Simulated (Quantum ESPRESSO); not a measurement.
# How volume moves the moments of CrBr2

Wanted: the trend of the moments of CrBr2 with volume.

Program: Quantum ESPRESSO 7.5. Level of theory: PBE with U = 3.5 eV on Cr d (ortho-atomic projectors); plane waves with GBRV 1.5 PBE potentials, no spin-orbit coupling. Results are calculated unless marked as measured.

Most raw output is cut from this account.

**1. The starting structure**

Symmetry: C2/m, No. 12, monoclinic system. Conventional cell: a = 7.489 Å, b = 3.662 Å, c = 6.507 Å, α = 90.00°, β = 96.41°, γ = 90.00°. Nearest to Cr lie 6 Br at 2.55 to 3.20 Å. Nearest to Br lie 3 Cr at 2.55 to 3.20 Å. Farther neighbours and most contacts between anions are not listed.

As a file:

```cif
data_structure
_symmetry_space_group_name_H-M 'P 1'
_symmetry_Int_Tables_number 1
_cell_length_a 4.1684
_cell_length_b 4.1684
_cell_length_c 6.5067
_cell_angle_alpha 95.760
_cell_angle_beta 95.760
_cell_angle_gamma 52.115
_cell_volume 88.67
loop_
_atom_site_label
_atom_site_type_symbol
_atom_site_fract_x
_atom_site_fract_y
_atom_site_fract_z
_atom_site_occupancy
Cr1 Cr 0.00000 0.00000 0.00000 1
Br2 Br 0.64577 0.64577 0.23323 1
Br3 Br 0.35423 0.35423 0.76677 1
```

The cell comes from Materials Project 2023-11-01, a database of computed structures, and need not be the stable phase.

**2. Volume 0.92, ferro +**

All lengths scale alike; the factor is that of the volume. Atoms keep their fractional places. Seeded atoms are those given a starting moment.

Contents of pw.in:

```
&CONTROL
  calculation = 'scf'
  prefix = 'pwscf'
  outdir = './tmp'
  pseudo_dir = './pseudo'
  disk_io = 'nowf'
  tprnfor = .true.
  tstress = .true.
/
&SYSTEM
  ibrav = 0
  celldm(1) = 8
  nat = 3
  ntyp = 2
  ecutwfc = 40
  ecutrho = 280
  nbnd = 23
  occupations = 'smearing'
  smearing = 'fd'
  degauss = 0.00367493
  nspin = 2
  starting_magnetization(1) = 0.2143
  starting_magnetization(2) = 0
/
&ELECTRONS
  conv_thr = 6d-09
  electron_maxstep = 150
  mixing_beta = 0.3
/
ATOMIC_SPECIES
Cr     51.9961 cr_pbe_v1.5.uspp.F.UPF
Br     79.9040 br_pbe_v1.4.uspp.F.UPF
CELL_PARAMETERS alat
   0.8603033048880   -0.4206680665044    0.0000000000000
   0.8603033048880    0.4206680665044    0.0000000000000
  -0.1669864215628    0.0000000000000    1.4854916984706
ATOMIC_POSITIONS crystal
Cr      0.0000000000    0.0000000000    0.0000000000
Br      0.6457740000    0.6457740000    0.2332280000
Br      0.3542260000    0.3542260000    0.7667720000
K_POINTS automatic
6 6 6 0 0 0
HUBBARD {ortho-atomic}
U Cr-3d 3.5000
```

Run with:

```sh
OMP_NUM_THREADS=1 mpirun -n 4 pw.x -nk 4 -in pw.in > pw.out
```

It took 48 s on 4 MPI ranks of Intel Xeon at 2.70GHz, shared host; peak memory 0.61 GiB; 3.2 min of CPU time.

Spin moment in the atom's sphere by atom:

| atom | spin moment in the atom's sphere (μB) |
| --- | --- |
| Cr1 | 3.53 |
| Br2 | -0.03 |
| Br3 | -0.03 |

This step gave:

| Property | Result |
| --- | --- |
| smearing term TS | 1.58e-10 eV |
| pressure | 5.470 GPa |
| magnetization | 4 μB |
| absolute magnetization | 4.221 μB |
| final state | ferromagnetic |

**3. Volume 0.92, antiferro q=(0,1/2,0) +-**

The wavevector q is in fractions of the reciprocal vectors of the crystal's primitive cell, as the cells of these inputs are built from it; moments change sign between cells as cos(2π q·R).

Contents of pw.in:

```
&CONTROL
  calculation = 'scf'
  prefix = 'pwscf'
  outdir = './tmp'
  pseudo_dir = './pseudo'
  disk_io = 'nowf'
  tprnfor = .true.
  tstress = .true.
/
&SYSTEM
  ibrav = 0
  celldm(1) = 8
  nat = 6
  ntyp = 3
  ecutwfc = 40
  ecutrho = 280
  nbnd = 38
  occupations = 'smearing'
  smearing = 'fd'
  degauss = 0.00367493
  nspin = 2
  starting_magnetization(1) = 0.2143
  starting_magnetization(2) = -0.2143
  starting_magnetization(3) = 0
/
&ELECTRONS
  conv_thr = 1.2d-08
  electron_maxstep = 150
  mixing_beta = 0.3
/
ATOMIC_SPECIES
Cr1    51.9961 cr_pbe_v1.5.uspp.F.UPF
Cr2    51.9961 cr_pbe_v1.5.uspp.F.UPF
Br     79.9040 br_pbe_v1.4.uspp.F.UPF
CELL_PARAMETERS alat
   0.8603033048880   -0.4206680665044    0.0000000000000
   1.7206066097759    0.8413361330088    0.0000000000000
  -0.1669864215628    0.0000000000000    1.4854916984706
ATOMIC_POSITIONS crystal
Cr1     0.0000000000    0.0000000000    0.0000000000
Cr2     0.0000000000    0.5000000000    0.0000000000
Br      0.6457740000    0.3228870000    0.2332280000
Br      0.6457740000    0.8228870000    0.2332280000
Br      0.3542260000    0.1771130000    0.7667720000
Br      0.3542260000    0.6771130000    0.7667720000
K_POINTS automatic
6 3 6 0 0 0
HUBBARD {ortho-atomic}
U Cr1-3d 3.5000
U Cr2-3d 3.5000
```

The job ended after 3.2 min (4 MPI ranks; peak memory 1.1 GiB; 13 min of CPU time).

Spin moment in the atom's sphere by atom:

```csv
atom,spin moment in the atom's sphere (μB)
Cr1,3.51
Cr2,-3.51
Br3,-0.01
Br4,0.01
Br5,0.01
Br6,-0.01
```

Read from the output:

* smearing term TS: 1.05e-10 eV
* pressure: 5.306 GPa
* magnetization: 0 μB
* absolute magnetization: 8.365 μB
* final state: antiferromagnetic

**4. Volume 0.92, no spin polarisation**

Contents of pw.in:

```
&CONTROL
  calculation = 'scf'
  prefix = 'pwscf'
  outdir = './tmp'
  pseudo_dir = './pseudo'
  disk_io = 'nowf'
  tprnfor = .true.
  tstress = .true.
/
&SYSTEM
  ibrav = 0
  celldm(1) = 8
  nat = 3
  ntyp = 2
  ecutwfc = 40
  ecutrho = 280
  nbnd = 21
  occupations = 'smearing'
  smearing = 'fd'
  degauss = 0.00367493
/
&ELECTRONS
  conv_thr = 6d-09
  electron_maxstep = 150
  mixing_beta = 0.3
/
ATOMIC_SPECIES
Cr     51.9961 cr_pbe_v1.5.uspp.F.UPF
Br     79.9040 br_pbe_v1.4.uspp.F.UPF
CELL_PARAMETERS alat
   0.8603033048880   -0.4206680665044    0.0000000000000
   0.8603033048880    0.4206680665044    0.0000000000000
  -0.1669864215628    0.0000000000000    1.4854916984706
ATOMIC_POSITIONS crystal
Cr      0.0000000000    0.0000000000    0.0000000000
Br      0.6457740000    0.6457740000    0.2332280000
Br      0.3542260000    0.3542260000    0.7667720000
K_POINTS automatic
6 6 6 0 0 0
HUBBARD {ortho-atomic}
U Cr-3d 3.5000
```

It took 42 s on 4 MPI ranks; peak memory 0.49 GiB.

Read from the output:

```yaml
smearing_term_ts: 3.43e-9 eV
pressure: 2.600 GPa
final_state: non-magnetic (no spin polarisation)
```

**5. Volume 1.08, ferro +**

Edit pw.in of step 4 so:

```diff
@@ -16,3 +16,3 @@
   ecutrho = 280
-  nbnd = 21
+  nbnd = 23
   occupations = 'smearing'
@@ -20,2 +20,5 @@
   degauss = 0.00367493
+  nspin = 2
+  starting_magnetization(1) = 0.2143
+  starting_magnetization(2) = 0
 /
@@ -30,5 +33,5 @@
 CELL_PARAMETERS alat
-   0.8603033048880   -0.4206680665044    0.0000000000000
-   0.8603033048880    0.4206680665044    0.0000000000000
-  -0.1669864215628    0.0000000000000    1.4854916984706
+   0.9075353850754   -0.4437634419820    0.0000000000000
+   0.9075353850754    0.4437634419820    0.0000000000000
+  -0.1761542534299    0.0000000000000    1.5670476597503
 ATOMIC_POSITIONS crystal
```

It took 64 s on 4 MPI ranks; peak memory 0.62 GiB.

This step gave:

| Quantity | Value |
| --- | --- |
| smearing term TS | 2.35e-10 eV |
| pressure | -1.255 GPa |
| magnetization | 4 μB |
| absolute magnetization | 4.305 μB |
| final state | ferromagnetic |
| largest moment | 3.665 μB |

**6. A faulty input**

One input was spoiled on purpose, to see how the program answers.

Edit pw.in of step 5 so:

```diff
@@ -11,3 +11,2 @@
   ibrav = 0
-  celldm(1) = 8
   nat = 3
@@ -26,3 +25,3 @@
   conv_thr = 6d-09
-  electron_maxstep = 150
+  electron_maxstep = 50
   mixing_beta = 0.3
@@ -32,6 +31,6 @@
 Br     79.9040 br_pbe_v1.4.uspp.F.UPF
-CELL_PARAMETERS alat
-   0.9075353850754   -0.4437634419820    0.0000000000000
-   0.9075353850754    0.4437634419820    0.0000000000000
-  -0.1761542534299    0.0000000000000    1.5670476597503
+CELL_PARAMETERS angstrom
+   3.7446690000   -1.8310550000    0.0000000000
+   3.7446690000    1.8310550000    0.0000000000
+  -0.7268470000    0.0000000000    6.4659460000
 ATOMIC_POSITIONS crystal
@@ -43,2 +42,2 @@
 HUBBARD {ortho-atomic}
-U Cr-3d 3.5000
+U Cr-3d -4.0000
```

Run time: 0.89 s. Hardware: 4 MPI ranks; peak memory 0.05 GiB.

The input was rejected at the start.

The program's message: “card_hubbard (2): Unknown case for lda_plus_u_kind...”

The fault put into the input: a negative U.

**7. All points**

The runs not shown differ from these in the moved quantity alone.

States, by row:

```csv
volume,ferro +,"antiferro q=(0,1/2,0) +-",no spin polarisation
0.92,ferromagnetic,antiferromagnetic,non-magnetic
0.96,ferromagnetic,antiferromagnetic,non-magnetic
1,ferromagnetic,antiferromagnetic,non-magnetic
1.04,ferromagnetic,antiferromagnetic,non-magnetic
1.08,ferromagnetic,antiferromagnetic,non-magnetic
```

Table of largest site moment by volume:

| volume (factor) | ferro + (μB) | antiferro q=(0,1/2,0) +- (μB) |
| --- | --- | --- |
| 0.9200 | 3.53 | 3.51 |
| 0.9600 | 3.57 | 3.55 |
| 1.0000 | 3.60 | 3.59 |
| 1.0400 | 3.63 | 3.62 |
| 1.0800 | 3.67 | 3.65 |

Energy less that of the parallel start against volume; values in meV a seeded atom:

| volume (factor) | antiferro q=(0,1/2,0) +- | no spin polarisation |
| --- | --- | --- |
| 0.9200 | -9.02 | 3203 |
| 0.9600 | -5.65 | 3259 |
| 1.0000 | -3.14 | 3308 |
| 1.0400 | -1.22 | 3349 |
| 1.0800 | 0.218 | 3385 |

Table of energy over the lowest by volume; values in meV an atom:

```csv
volume (factor),ferro +,"antiferro q=(0,1/2,0) +-",no spin polarisation
0.9200,55.0,52.0,1123
0.9600,22.8,20.9,1109
1.0000,5.56,4.52,1108
1.0400,0.406,0,1117
1.0800,5.04,5.12,1133
```

**8. Summary of results**

| Quantity | Value |
| --- | --- |
| moment, parallel start | 3.53 to 3.67 μB |
| states met from these starts | antiferromagnetic and ferromagnetic |

The moment of the parallel start goes from 3.53 μB at 0.92 to 3.67 μB at 1.08. The net moment of the cell goes from 4 to 4 μB. The radius of the spheres follows the nearest distance, so part of the change of the site moments is the spheres'. The largest moment of the start antiferro q=(0,1/2,0) +- lies between 3.51 and 3.65 μB.

[Logs and program files are shortened in this print: banners, set-up blocks, solver, clock and traceback lines can be left out without a mark of their own.]

[Logs are printed without paths, hosts, clocks, repeated set-up lines and the standing remarks that a program may print on its own settings, such as how far it seeks lower states.]

[Hosts, paths, dates, database ids (printed as entryN), source tags and the programs' standing remarks are cut or masked in the printed files.]

[Where a cell is said to come from a database of computed structures, the database is the Materials Project.]
